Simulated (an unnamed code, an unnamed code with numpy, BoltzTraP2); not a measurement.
# NaH: Seebeck coefficient, 900 K against p-type doping, fitted and tested on a withheld row

System: NaH, 1 Na and 1 H in the cell, space group Fm-3m. Cell as run: a = 3.388, b = 3.388, c = 3.388 Å, angles 60.0, 60.0, 60.0°, 2 atoms. From the study “NaH: band edges, effective masses and transport”.

Method: DFT PBEsol, scalar-relativistic, plane waves, PAW (unnamed code). Settings shared by all rows: cutoff 420 eV. Semilocal functionals usually give gaps that are too small, and light masses that are too light along with them.

Boltzmann transport in rigid bands with a constant relaxation time, without phonon drag. Mean of the diagonal.

The table, with one value held back:

```tsv
p-type doping (cm⁻³)	Seebeck coefficient, 900 K (μV/K)
1.000e17	1067.1
1.000e18	868.6
3.000e18	774.0
1.000e19	?
3.000e19	575.6
1.000e20	471.9
3.000e20	377.6
1.000e21	274.7
```

**Question.** Fit the rows given and predict the Seebeck coefficient, 900 K at p-type doping = 1.000e19 cm⁻³.

**Law.** For a non-degenerate semiconductor the Seebeck coefficient moves by (k/e) ln 10 = 198 μV/K for each decade of carriers, a straight line in log10 n. Only rows with |S| over 200 μV/K (a picked bound, near the onset of degeneracy) and past any maximum of |S| are used. In symbols, S = c0 + c1 log10 n, with Seebeck coefficient, 900 K in μV/K.

**Fit.** Least squares on 7 rows: the means are 19.2044 for log10 n and 629.929 for the value; the sums about the means are Sxx = 12.39 and Sxy = -2455.45. So c1 = Sxy/Sxx = -198.179 and c0 = 629.929 − c1 × 19.2044 = 4435.85.

```tsv
p-type doping (cm⁻³)	log10 n	computed	fit	computed − fit
1.000e17	17	1067.1	1066.81	0.29
1.000e18	18	868.6	868.63	-0.03
3.000e18	18.477	774.0	774.10	-0.10
3.000e19	19.477	575.6	575.92	-0.32
1.000e20	20	471.9	472.27	-0.37
3.000e20	20.477	377.6	377.74	-0.14
1.000e21	21	274.7	274.09	0.61
```

The slope is -198 μV/K a decade, 100 % of the non-degenerate 198.

**Prediction.** At p-type doping = 1.000e19 cm⁻³, log10 n = 19, so the law predicts 670.45 μV/K. The computed value is 670.2 μV/K, 0.25 below the prediction (under 0.1 % of it). The row lies between fitted rows, so this is an interpolation. The miss is smaller than the rms residual of the fit, 0.32.

Wall times in the study that this comes from, which may hold more runs than are used here (unnamed code, PBEsol, NaH, 2 atoms, cutoff 420 eV), all on 2 threads of Arm Neoverse V2, shared host:

| run | k-mesh | dense mesh | runs | wall time |
| --- | --- | --- | --- | --- |
| SCF | 6×6×6 | – | 1 | 0.29 s |
| cell relaxation | 8×8×8 | – | 2 | 0.67 to 1.3 s each |
| SCF, dense-mesh levels and bands, from a saved state | 8×8×8 | 24×24×24 | 1 | 1.9 s |
| SCF and states at listed k-points, from a saved state | 8×8×8 | – | 1 | 0.94 s |

[Launcher and loader lines and one remark on files are left out of these logs.]

[Logs are printed without paths, hosts, clocks, repeated set-up lines and the standing remarks that a program may print on its own settings, such as how far it seeks lower states.]

[Hosts, paths, dates, database ids (printed as entryN), source tags and the programs' standing remarks are cut or masked in the printed files.]
